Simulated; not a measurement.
# O_i (void) (0) in a 72-atom cell of MgF2 (P4_2/mnm)

Aim: the structure, spin and electronic states of O_i (void) in MgF2 (P4_2/mnm) with charge 0. The model is a cell of 72 host atoms with 1 O put in.

Method: plane-wave PAW DFT, PBEsol; relaxation and single points of a defect supercell.

## Step 1: The structure

The cell holds 73 atoms: 24 Mg, 48 F and 1 O. Its edges and angles: a = 9.279 Å, b = 9.279 Å, c = 9.191 Å, α = 90.0°, β = 90.0°, γ = 90.0°. It derives from MgF2 (space group P4_2/mnm). Nearest the centre at fractional (0.000, 0.250, 0.250): O73 at 0.00 Å, F6 at 1.84 Å, F45 at 1.84 Å, F40 at 1.84 Å, F11 at 1.84 Å, Mg26 at 2.44 Å, Mg8 at 2.44 Å, Mg37 at 2.44 Å.

Coordinates:

```xyz
73
Lattice="9.2787 0.0000 0.0000 0.0000 9.2787 0.0000 0.0000 0.0000 9.1909" Properties=species:S:1:pos:R:3 pbc="T T T"
Mg    2.3197    2.3197    1.5318
Mg    0.0000    0.0000    0.0000
F     3.2315    3.2315    0.0000
F     3.7276    0.9118    1.5318
F     1.4079    1.4079    0.0000
F     0.9118    3.7276    1.5318
Mg    2.3197    2.3197    4.5955
Mg    0.0000    0.0000    3.0636
F     3.2315    3.2315    3.0636
F     3.7276    0.9118    4.5955
F     1.4079    1.4079    3.0636
F     0.9118    3.7276    4.5955
Mg    2.3197    2.3197    7.6591
Mg    0.0000    0.0000    6.1273
F     3.2315    3.2315    6.1273
F     3.7276    0.9118    7.6591
F     1.4079    1.4079    6.1273
F     0.9118    3.7276    7.6591
Mg    2.3197    6.9591    1.5318
Mg    0.0000    4.6394    0.0000
F     3.2315    7.8709    0.0000
F     3.7276    5.5512    1.5318
F     1.4079    6.0472    0.0000
F     0.9118    8.3669    1.5318
Mg    2.3197    6.9591    4.5955
Mg    0.0000    4.6394    3.0636
F     3.2315    7.8709    3.0636
F     3.7276    5.5512    4.5955
F     1.4079    6.0472    3.0636
F     0.9118    8.3669    4.5955
Mg    2.3197    6.9591    7.6591
Mg    0.0000    4.6394    6.1273
F     3.2315    7.8709    6.1273
F     3.7276    5.5512    7.6591
F     1.4079    6.0472    6.1273
F     0.9118    8.3669    7.6591
Mg    6.9591    2.3197    1.5318
Mg    4.6394    0.0000    0.0000
F     7.8709    3.2315    0.0000
F     8.3669    0.9118    1.5318
F     6.0472    1.4079    0.0000
F     5.5512    3.7276    1.5318
Mg    6.9591    2.3197    4.5955
Mg    4.6394    0.0000    3.0636
F     7.8709    3.2315    3.0636
F     8.3669    0.9118    4.5955
F     6.0472    1.4079    3.0636
F     5.5512    3.7276    4.5955
Mg    6.9591    2.3197    7.6591
Mg    4.6394    0.0000    6.1273
F     7.8709    3.2315    6.1273
F     8.3669    0.9118    7.6591
F     6.0472    1.4079    6.1273
F     5.5512    3.7276    7.6591
Mg    6.9591    6.9591    1.5318
Mg    4.6394    4.6394    0.0000
F     7.8709    7.8709    0.0000
F     8.3669    5.5512    1.5318
F     6.0472    6.0472    0.0000
F     5.5512    8.3669    1.5318
Mg    6.9591    6.9591    4.5955
Mg    4.6394    4.6394    3.0636
F     7.8709    7.8709    3.0636
F     8.3669    5.5512    4.5955
F     6.0472    6.0472    3.0636
F     5.5512    8.3669    4.5955
Mg    6.9591    6.9591    7.6591
Mg    4.6394    4.6394    6.1273
F     7.8709    7.8709    6.1273
F     8.3669    5.5512    7.6591
F     6.0472    6.0472    6.1273
F     5.5512    8.3669    7.6591
O     0.0000    2.3197    2.2977
```

Known beforehand: the electronic dielectric constant, (2.03, 2.03, 2.06), and the static one, (5.73, 5.73, 4.84), from a response run on this crystal (DFPT, PBEsol) at that run's own cell.

The cell's shortest repeat is 9.2 Å.

## Step 2: Geometry, PBEsol

Each atom starts 0.05 Å or so off its site in a random direction: a symmetric start keeps its symmetry, and would miss off-centre moves and Jahn–Teller distortions. Forces are taken at one point at (¼, ¼, ¼).

A first try with fixed occupations did not converge (102 cycles in all, 88 s). This run has a Fermi–Dirac width of 0.01 eV.

q0.relax_smeared/input.yaml reads:

```yaml
crystal:
  lattice:
    - [4.63936861, 0.0, 0.0]
    - [0.0, 4.63936861, 0.0]
    - [0.0, 0.0, 3.06364118]
  atoms:
    - { symbol: Mg, position: [0.5, 0.5, 0.5] }
    - { symbol: Mg, position: [0.0, 0.0, 0.0] }
    - { symbol: F, position: [0.69653738, 0.69653738, 0.0] }
    - { symbol: F, position: [0.80346262, 0.19653738, 0.5] }
    - { symbol: F, position: [0.30346262, 0.30346262, 0.0] }
    - { symbol: F, position: [0.19653738, 0.80346262, 0.5] }
  supercell: [2, 2, 3]
  defects: [{ interstitial: { symbol: O, position: [0.0, 0.25, 0.25] } }]
basis:
  ecutwfc: 420
  xc_grid: 2
hamiltonian:
  xc: pbesol
  pseudopotentials: { kind: paw, paw: { folder: soft_1 }, xc_functional: pbe }
kpoints:
  mp_grid: { grid: [1, 1, 1], shift: [0.25, 0.25, 0.25] }
scf:
  occupations: { method: fermi_dirac, width: 0.01 }
  max_iter: 60
output:
  forces: true
  charged_corrections: { epsilon: [2.03, 2.03, 2.06], static_epsilon: [5.73, 5.73, 4.84] }
relax:
  f_tol: 0.02
  max_steps: 80
  random_displacement: { amplitude: 0.05, seed: 5284 }
checkpoint:
  write: "../q0.relax_smeared.run"
  compress: false
  write_wavefunctions: true
  write_every: 100000
```

On the command line:

```sh
dft run input.yaml --threads 4 --pin off --max-ram 7536MiB --backend cpu --events-out ev --progress --plain --runs-dir out
```

Numbers of over 12 decimals in the logs are rounded to 6 here.

What it wrote:

```text
[... repeated set-up lines and file paths are left out, and long positions are rounded to six places ...]
Engine: dft, aarch64-unknown-linux-gnu
Pseudopotentials: kind: paw
Pseudopotential: Mg, paw, valence charge 10, recommended cutoff 420 eV (normal), soft_1/Mg.paw
Pseudopotential: F, paw, valence charge 7, recommended cutoff 420 eV (normal), soft_1/F.paw
Pseudopotential: O, paw, valence charge 6, recommended cutoff 420 eV (normal), soft_1/O.paw
Functional definition: PBEsol
  exchange = pbesol_x
  correlation = pbesol_c
Crystal: 73 atoms, lattice volume = 791.292 Å³
Basis set: ecut = 420 eV, 15483 PW (Γ), exchange–correlation on 128×128×128 points (8 copies of the dense FFT grid, shifted against one another)
Bands: 364, of which v1, the nominal top of the filled ones, is band 291 counted from 1 (290 counted from 0)
Symmetry: 1 space group operations
k-points: 1
Non-local potential: Mg, projectors of the file, l = 0: 3, l = 1: 2, l = 2: 1
Non-local potential: F, projectors of the file, l = 0: 2, l = 1: 2, l = 2: 1
Non-local potential: O, projectors of the file, l = 0: 2, l = 1: 2, l = 2: 1
PAW form: soft (Blöchl's): semilocal exchange-correlation on the pseudo side does not see the compensation charge
PAW frozen core: Mg, regenerated for the run's functional, and the local potential with it (the file was generated under x = pbe(κ = 0.804, μ = 0.219515), c = pbe(β = 0.066725))
PAW frozen core: F, regenerated for the run's functional, and the local potential with it (the file was generated under x = pbe(κ = 0.804, μ = 0.219515), c = pbe(β = 0.066725))
PAW frozen core: O, regenerated for the run's functional, and the local potential with it (the file was generated under x = pbe(κ = 0.804, μ = 0.219515), c = pbe(β = 0.066725))
PAW one-centre angular grid: Mg, 110 points (default); XC on 64 Gauss nodes
PAW one-centre angular grid: F, 110 points (default); XC on 64 Gauss nodes
PAW one-centre angular grid: O, 110 points (default); XC on 64 Gauss nodes
Initial density: superposition of atomic densities (chi_scale 0.1, normalization cell, long waves kept (reshape's long-wave potential 0.14 eV rms))
Initial wavefunctions: pseudopotential atomic-orbital guess
Functional: x = pbesol(κ = 0.804, μ = 0.123457), c = pbesol(β = 0.046)
SCF iter   1: F=—  HF=-85005.982926 eV  |F-HF|=—  |Δ(HF+E_count)|=         —  Δρ=1.18e-1  dr2=7.35e1  ethr=3.10e-3  ⟨swp⟩=6.0  Hψ=1397  notcnv=0  defer=22
preconditioner: auto → Resta (q_TF=auto, 2.592 Å⁻¹)  ε∞=3.0  [insulator: Δε(μ)=0.031 eV  Ē_g=18.264 eV  σ=0.010 eV  W_gap=0.66  n_scr=250 (ndim 8)  ℏωp=26.1 eV  f_vac=0.004  D(μ)=56.90/eV (n_scr^D=618)  ε∞_Penn≈3.0]
SCF iter   2: F=—  HF=-84985.441882 eV  |F-HF|=—  |Δ(HF+E_count)|=    2.05e1  Δρ=5.59e-2  dr2=1.83e1  ethr=3.10e-3  ⟨swp⟩=3.0  Hψ=694  notcnv=0  defer=68
SCF iter   3: F=—  HF=-84982.189477 eV  |F-HF|=—  |Δ(HF+E_count)|=    3.25e0  Δρ=4.72e-2  dr2=5.89e0  ethr=3.10e-3  ⟨swp⟩=2.0  Hψ=568  notcnv=0  defer=68
SCF iter   4: F=—  HF=-84980.661521 eV  |F-HF|=—  |Δ(HF+E_count)|=    1.53e0  Δρ=2.63e-2  dr2=1.85e0  ethr=1.01e-3  ⟨swp⟩=2.0  Hψ=571  notcnv=0  defer=68
SCF iter   5: F=—  HF=-84981.604686 eV  |F-HF|=—  |Δ(HF+E_count)|=   9.43e-1  Δρ=4.31e-2  dr2=3.80e0  ethr=3.18e-4  ⟨swp⟩=2.0  Hψ=496  notcnv=0  defer=68
SCF iter   6: F=—  HF=-84981.121899 eV  |F-HF|=—  |Δ(HF+E_count)|=   4.83e-1  Δρ=3.57e-2  dr2=2.60e0  ethr=3.18e-4  ⟨swp⟩=2.0  Hψ=567  notcnv=0  defer=68
SCF iter   7: F=—  HF=-84980.554551 eV  |F-HF|=—  |Δ(HF+E_count)|=   5.67e-1  Δρ=2.60e-2  dr2=1.46e0  ethr=3.18e-4  ⟨swp⟩=3.0  Hψ=497  notcnv=0  defer=68
SCF iter   8: F=—  HF=-84980.562706 eV  |F-HF|=—  |Δ(HF+E_count)|=   8.15e-3  Δρ=2.57e-2  dr2=1.36e0  ethr=2.50e-4  ⟨swp⟩=1.0  Hψ=419  notcnv=0  defer=68
SCF iter   9: F=—  HF=-84980.513113 eV  |F-HF|=—  |Δ(HF+E_count)|=   4.96e-2  Δρ=2.34e-2  dr2=1.14e0  ethr=2.33e-4  ⟨swp⟩=2.0  Hψ=443  notcnv=0  defer=68
SCF iter  10: F=—  HF=-84980.451162 eV  |F-HF|=—  |Δ(HF+E_count)|=   6.20e-2  Δρ=4.88e-3  dr2=5.19e-2  ethr=1.96e-4  ⟨swp⟩=1.0  Hψ=296  notcnv=0  defer=68
SCF iter  11: F=—  HF=-84980.453145 eV  |F-HF|=—  |Δ(HF+E_count)|=   1.98e-3  Δρ=8.55e-3  dr2=1.54e-1  ethr=8.91e-6  ⟨swp⟩=1.0  Hψ=296  notcnv=0  defer=68
SCF iter  12: F=—  HF=-84980.450732 eV  |F-HF|=—  |Δ(HF+E_count)|=   2.41e-3  Δρ=3.98e-3  dr2=3.37e-2  ethr=8.91e-6  ⟨swp⟩=1.0  Hψ=296  notcnv=0  defer=68
SCF iter  13: F=—  HF=-84980.454519 eV  |F-HF|=—  |Δ(HF+E_count)|=   3.79e-3  Δρ=1.01e-2  dr2=2.10e-1  ethr=5.79e-6  ⟨swp⟩=2.0  Hψ=444  notcnv=0  defer=68  recentre
SCF iter  14: F=—  HF=-84980.452252 eV  |F-HF|=—  |Δ(HF+E_count)|=   2.27e-3  Δρ=7.19e-3  dr2=1.10e-1  ethr=5.79e-6  ⟨swp⟩=1.0  Hψ=296  notcnv=0  defer=68
SCF iter  15: F=—  HF=-84980.450308 eV  |F-HF|=—  |Δ(HF+E_count)|=   1.94e-3  Δρ=2.05e-3  dr2=8.71e-3  ethr=5.79e-6  ⟨swp⟩=1.0  Hψ=296  notcnv=0  defer=68
SCF iter  16: F=—  HF=-84980.451894 eV  |F-HF|=—  |Δ(HF+E_count)|=   1.59e-3  Δρ=3.78e-4  dr2=3.14e-4  ethr=1.50e-6  ⟨swp⟩=1.0  Hψ=296  notcnv=0  defer=68
SCF iter  17: F=—  HF=-84980.451904 eV  |F-HF|=—  |Δ(HF+E_count)|=   1.00e-5  Δρ=6.82e-4  dr2=1.12e-3  ethr=5.40e-8  ⟨swp⟩=1.0  Hψ=296  notcnv=0  defer=68
SCF iter  18: F=—  HF=-84980.451890 eV  |F-HF|=—  |Δ(HF+E_count)|=   1.38e-5  Δρ=3.16e-4  dr2=2.64e-4  ethr=5.40e-8  ⟨swp⟩=1.0  Hψ=296  notcnv=0  defer=68
SCF iter  19: F=—  HF=-84980.451887 eV  |F-HF|=—  |Δ(HF+E_count)|=   3.30e-6  Δρ=1.51e-4  dr2=7.49e-5  ethr=4.54e-8  ⟨swp⟩=1.0  Hψ=296  notcnv=0  defer=68
SCF iter  20: F=—  HF=-84980.451886 eV  |F-HF|=—  |Δ(HF+E_count)|=   8.99e-7  Δρ=5.70e-5  dr2=1.00e-5  ethr=1.29e-8  ⟨swp⟩=1.0  Hψ=296  notcnv=0  defer=68
SCF iter  21: F=-84980.451885 eV  HF=-84980.451886 eV  |F-HF|=6.69e-7  |Δ(HF+E_count)|=   1.37e-7  Δρ=1.50e-5  dr2=8.67e-7  ethr=1.72e-9  ⟨swp⟩=2.0  Hψ=645  notcnv=0
SCF 1 converged in 21 iterations: F = -84980.451885 eV  dr2 = 8.67e-7
  greatest PAW one-centre occupation: 1.000 electrons in one spin orbital (limit 2), on the Mg atom at site 43 (counted from 0), in its partial waves of l = 0
relax step   1: F+E_penalty+E_count = -84980.45188526 eV  Δ(F+E_penalty+E_count) = +0.000e0 eV  max|allowed force component| = 3.711e0 eV/Å  Δτ_max = 0.0000 Å  (21 SCF iters, dr2 threshold 1.00e-5 eV, accepted)
[... the SCF cycles and remarks between the steps are left out from here to the last step ...]
relax step   2: F+E_penalty+E_count = -84982.63781734 eV  Δ(F+E_penalty+E_count) = -2.186e0 eV  max|allowed force component| = 1.328e0 eV/Å  Δτ_max = 0.1952 Å  (16 SCF iters, dr2 threshold 1.00e-4 eV, accepted)
relax step   3: F+E_penalty+E_count = -84983.39897903 eV  Δ(F+E_penalty+E_count) = -7.612e-1 eV  max|allowed force component| = 7.253e-1 eV/Å  Δτ_max = 0.1556 Å  (17 SCF iters, dr2 threshold 1.00e-4 eV, accepted)
relax step   4: F+E_penalty+E_count = -84983.60461102 eV  Δ(F+E_penalty+E_count) = -2.056e-1 eV  max|allowed force component| = 1.091e0 eV/Å  Δτ_max = 0.1086 Å  (16 SCF iters, dr2 threshold 6.74e-5 eV, accepted)
relax step   5: F+E_penalty+E_count = -84983.91361115 eV  Δ(F+E_penalty+E_count) = -3.090e-1 eV  max|allowed force component| = 1.421e0 eV/Å  Δτ_max = 0.1963 Å  (13 SCF iters, dr2 threshold 1.00e-4 eV, accepted)
relax step   6: F+E_penalty+E_count = -84984.28703355 eV  Δ(F+E_penalty+E_count) = -3.734e-1 eV  max|allowed force component| = 1.594e0 eV/Å  Δτ_max = 0.1949 Å  (8 SCF iters, dr2 threshold 1.00e-4 eV, accepted)
relax step   7: F+E_penalty+E_count = -84984.75215963 eV  Δ(F+E_penalty+E_count) = -4.651e-1 eV  max|allowed force component| = 1.215e0 eV/Å  Δτ_max = 0.1950 Å  (7 SCF iters, dr2 threshold 1.00e-4 eV, accepted)
relax step   8: F+E_penalty+E_count = -84985.08583838 eV  Δ(F+E_penalty+E_count) = -3.337e-1 eV  max|allowed force component| = 9.942e-1 eV/Å  Δτ_max = 0.2000 Å  (7 SCF iters, dr2 threshold 1.00e-4 eV, accepted)
relax step   9: F+E_penalty+E_count = -84985.29823897 eV  Δ(F+E_penalty+E_count) = -2.124e-1 eV  max|allowed force component| = 9.407e-1 eV/Å  Δτ_max = 0.1968 Å  (6 SCF iters, dr2 threshold 1.00e-4 eV, accepted)
relax step  10: F+E_penalty+E_count = -84985.49349695 eV  Δ(F+E_penalty+E_count) = -1.953e-1 eV  max|allowed force component| = 4.846e-1 eV/Å  Δτ_max = 0.2000 Å  (6 SCF iters, dr2 threshold 1.00e-4 eV, accepted)
relax step  11: F+E_penalty+E_count = -84985.59660966 eV  Δ(F+E_penalty+E_count) = -1.031e-1 eV  max|allowed force component| = 1.872e-1 eV/Å  Δτ_max = 0.2000 Å  (6 SCF iters, dr2 threshold 6.23e-5 eV, accepted)
relax step  12: F+E_penalty+E_count = -84985.63218958 eV  Δ(F+E_penalty+E_count) = -3.558e-2 eV  max|allowed force component| = 3.044e-1 eV/Å  Δτ_max = 0.2000 Å  (7 SCF iters, dr2 threshold 5.23e-6 eV, accepted)
relax step  13: F+E_penalty+E_count = -84985.64380723 eV  Δ(F+E_penalty+E_count) = -1.162e-2 eV  max|allowed force component| = 3.643e-1 eV/Å  Δτ_max = 0.0908 Å  (6 SCF iters, dr2 threshold 1.38e-5 eV, accepted)
relax step  14: F+E_penalty+E_count = -84985.69582437 eV  Δ(F+E_penalty+E_count) = -5.202e-2 eV  max|allowed force component| = 2.682e-1 eV/Å  Δτ_max = 0.2000 Å  (6 SCF iters, dr2 threshold 1.00e-4 eV, accepted)
relax step  15: F+E_penalty+E_count = -84985.73535575 eV  Δ(F+E_penalty+E_count) = -3.953e-2 eV  max|allowed force component| = 2.658e-1 eV/Å  Δτ_max = 0.2000 Å  (6 SCF iters, dr2 threshold 3.90e-5 eV, accepted)
relax step  16: F+E_penalty+E_count = -84985.73882341 eV  Δ(F+E_penalty+E_count) = -3.468e-3 eV  max|allowed force component| = 3.885e-2 eV/Å  Δτ_max = 0.0336 Å  (5 SCF iters, dr2 threshold 3.83e-5 eV, accepted)
relax step  17: F+E_penalty+E_count = -84985.73882568 eV  Δ(F+E_penalty+E_count) = -2.273e-6 eV  max|allowed force component| = 3.904e-2 eV/Å  Δτ_max = 0.0000 Å  (5 SCF iters, accepted)
SCF iter   1: F=—  HF=-84985.737746 eV  |F-HF|=—  |Δ(HF+E_count)|=         —  Δρ=9.66e-4  dr2=2.12e-3  ethr=3.87e-6  ⟨swp⟩=5.0  Hψ=860  notcnv=0  defer=68
SCF iter   2: F=—  HF=-84985.737389 eV  |F-HF|=—  |Δ(HF+E_count)|=   3.58e-4  Δρ=4.81e-4  dr2=5.15e-4  ethr=3.64e-7  ⟨swp⟩=2.0  Hψ=685  notcnv=0  defer=68
SCF iter   3: F=—  HF=-84985.737327 eV  |F-HF|=—  |Δ(HF+E_count)|=   6.17e-5  Δρ=2.15e-4  dr2=1.80e-4  ethr=8.86e-8  ⟨swp⟩=2.0  Hψ=562  notcnv=0  defer=68
SCF iter   4: F=—  HF=-84985.737327 eV  |F-HF|=—  |Δ(HF+E_count)|=   2.13e-7  Δρ=3.01e-5  dr2=3.26e-6  ethr=3.09e-8  ⟨swp⟩=2.0  Hψ=563  notcnv=0  defer=68
SCF iter   5: F=—  HF=-84985.739159 eV  |F-HF|=—  |Δ(HF+E_count)|=   1.83e-3  Δρ=8.97e-6  dr2=3.17e-7  ethr=5.61e-10  ⟨swp⟩=3.0  Hψ=587  notcnv=0  defer=68
SCF iter   6: F=-84985.739159 eV  HF=-84985.739159 eV  |F-HF|=8.44e-10  |Δ(HF+E_count)|=   1.83e-8  Δρ=3.04e-6  dr2=4.20e-8  ethr=1.72e-11  ⟨swp⟩=4.0  Hψ=1212  notcnv=0
SCF 18 converged in 6 iterations: F = -84985.739159 eV  dr2 = 4.20e-8
relax step  18: F+E_penalty+E_count = -84985.73915871 eV  Δ(F+E_penalty+E_count) = -3.330e-4 eV  max|allowed force component| = 4.926e-3 eV/Å  Δτ_max = 0.0063 Å  (6 SCF iters, accepted)
NSCF: frozen V_eff on 1 k-points
the band table was solved once a step of the walk had ended and its energy, with any forces and stress, was formed, with the checks that follow a solve (1396 applications of the Hamiltonian). They found nothing against the state; [...]
SCF converged after 6 iterations
Free energy (F): -84985.739159 eV
Harris-Foulkes:  -84985.739159 eV  (|F-HF|=8.44e-10)
Internal energy: -84985.739159 eV  (E = F + TS)
E sigma→0 (E₀):  -84985.739159 eV
Fermi energy:    5.194139 eV
--- Per-component energies (eV) ---
  E_band       = -9855.567048
  E_kinetic    = 11417.291248
  E_local      = -66307.440441  (includes V_loc(G=0)·N_el)
  E_nonlocal   = 8941.075667
  E_hartree    = 23150.108340
  E_xc         = -4378.731428
  E_vxc        = -5655.259826  (∫ρ·V_xc dr)
  E_paw        = -16629.295543  (= ΣΔE_a)
  E_vpaw       = -4551.478112  (= ΣTr[D̂ρ^β])
  E_aug_tail   = 0.030600  (compensation charges beyond the density's cutoff)
  E_ewald      = -41182.262834
  E_core_change = 3.485231  (= ΣΔE_core)
  E_smearing   = -0.000000  (= −TS)
  E_closure    = 0.000000  (closes the sum)
  Σ components = -84985.739159   (vs F -84985.739159, Δ=0.00e0)
--- Forces (eV/Å), atoms counted from 1 ---
  atom   1  Mg    -0.00082412     0.00161847    -0.00163870
  atom   2  Mg    -0.00175839    -0.00064271    -0.00144015
  [... 3 atoms left out ...]
  atom   6  F      0.00122302    -0.00071925    -0.00033127
  [... 1 atom left out ...]
  atom   8  Mg    -0.00105492     0.00044223    -0.00041301
  [... 2 atoms left out ...]
  atom  11  F     -0.00017687     0.00486352    -0.00034985
  atom  12  F      0.00111176    -0.00065232     0.00024685
  [... 13 atoms left out ...]
  atom  26  Mg    -0.00065250    -0.00023852     0.00030983
  [... 10 atoms left out ...]
  atom  37  Mg     0.00164877     0.00127532     0.00014392
  [... 2 atoms left out ...]
  atom  40  F      0.00090897     0.00061589     0.00020235
  [... 4 atoms left out ...]
  atom  45  F     -0.00074596    -0.00133335    -0.00009912
  [... 27 atoms left out ...]
  atom  73  O      0.00045498    -0.00492439     0.00011780
  max |Σ_I F_I| component: 1.27e-4 eV/Å
--- Band table (eV) ---
  k-point 0: bands = ["-68.2698", "-68.2500", "-68.1608", "-68.1600", [... 356 left out ...] "17.9151", "17.9452", "18.0005", "18.0429"]
--- Relaxed structure (18 steps of the walk, 18 accepted, 0 SCFs on fresh bases) ---
  F+E_penalty+E_count = -84985.73915871 eV   max|allowed force component| = 4.926e-3 eV/Å
  atoms:
    - { symbol: Mg, position: [0.251842, 0.260930, 0.161331] }
    - { symbol: Mg, position: [-0.004180, 0.001816, -0.001369] }
    [... 3 atoms left out ...]
    - { symbol: F, position: [0.095989, 0.407621, 0.165850] }
    [... 1 atom left out ...]
    - { symbol: Mg, position: [-0.013135, -0.003449, 0.332202] }
    [... 2 atoms left out ...]
    - { symbol: F, position: [0.225663, 0.036765, 0.332226] }
    - { symbol: F, position: [0.095991, 0.407624, 0.498554] }
    [... 13 atoms left out ...]
    - { symbol: Mg, position: [-0.004951, 0.505027, 0.332201] }
    [... 10 atoms left out ...]
    - { symbol: Mg, position: [0.746647, 0.252552, 0.164940] }
    [... 2 atoms left out ...]
    - { symbol: F, position: [0.894725, 0.097896, 0.164108] }
    [... 4 atoms left out ...]
    - { symbol: F, position: [0.846735, 0.350429, 0.332204] }
    [... 27 atoms left out ...]
    - { symbol: O, position: [0.136458, 0.167320, 0.332196] }
```

Run time: 4.6 min. Hardware: 4 threads of Arm Neoverse V1, shared host; peak memory 1.8 GiB.

Step by step:

| step | energy less that of the first step (eV) | largest force component (eV/Å) |
| --- | --- | --- |
| 1 | 0.0000 | 3.7107 |
| 2 | -2.1859 | 1.3284 |
| 3 | -2.9471 | 0.7253 |
| 4 | -3.1527 | 1.0905 |
| 5 | -3.4617 | 1.4213 |
| 6 | -3.8351 | 1.5936 |
| 7 | -4.3003 | 1.2150 |
| 8 | -4.6340 | 0.9942 |
| 9 | -4.8464 | 0.9407 |
| 10 | -5.0416 | 0.4846 |
| 11 | -5.1447 | 0.1872 |
| 12 | -5.1803 | 0.3044 |
| 13 | -5.1919 | 0.3643 |
| 14 | -5.2439 | 0.2682 |
| 15 | -5.2835 | 0.2658 |
| 16 | -5.2869 | 0.0389 |
| 17 | -5.2869 | 0.0390 |
| 18 | -5.2873 | 0.0049 |

The atoms that moved most (Å, from the sites as typed, ahead of the random displacement, the mean shift of all atoms taken out):

| atom | dx | dy | dz | length |
| --- | --- | --- | --- | --- |
| O73 | 1.267 | -0.769 | 0.755 | 1.663 |
| F11 | 0.687 | -1.069 | -0.010 | 1.270 |
| F24 | -0.142 | -0.092 | -0.046 | 0.175 |
| F30 | -0.142 | -0.092 | 0.025 | 0.171 |
| F4 | 0.081 | 0.137 | -0.059 | 0.169 |
| F10 | 0.081 | 0.137 | 0.038 | 0.163 |
| F27 | 0.084 | -0.104 | -0.011 | 0.134 |
| Mg8 | -0.121 | -0.034 | -0.010 | 0.126 |

The largest force component ends at 0.0049 eV/Å, within the tolerance of 0.02 eV/Å. The energy fell by 5.29 eV, counted from the randomly displaced start.

Neighbours of O73 at the end:

| atom | distance (Å) |
| --- | --- |
| F11 | 1.467 |
| Mg1 | 2.090 |
| Mg7 | 2.090 |
| Mg8 | 2.106 |
| F9 | 2.616 |
| F6 | 2.729 |
| F12 | 2.730 |
| F40 | 2.799 |
| F46 | 2.799 |

Among the atoms that came to bonding distance: F11–O73 1.47 Å (from 1.84).

(Continued in part 2 of 2.)

[Logs are printed without paths, hosts, clocks, repeated set-up lines and the standing remarks that a program may print on its own settings, such as how far it seeks lower states.]

[Hosts, paths, dates, database ids (printed as entryN), source tags and the programs' standing remarks are cut or masked in the printed files.]

[A defect's name tells the site on which it was built; relaxed atoms can leave that site.]

[For some hosts the program warned that the k-mesh of the response run may be too coarse for force constants and the static dielectric constant; such warnings are not shown here.]
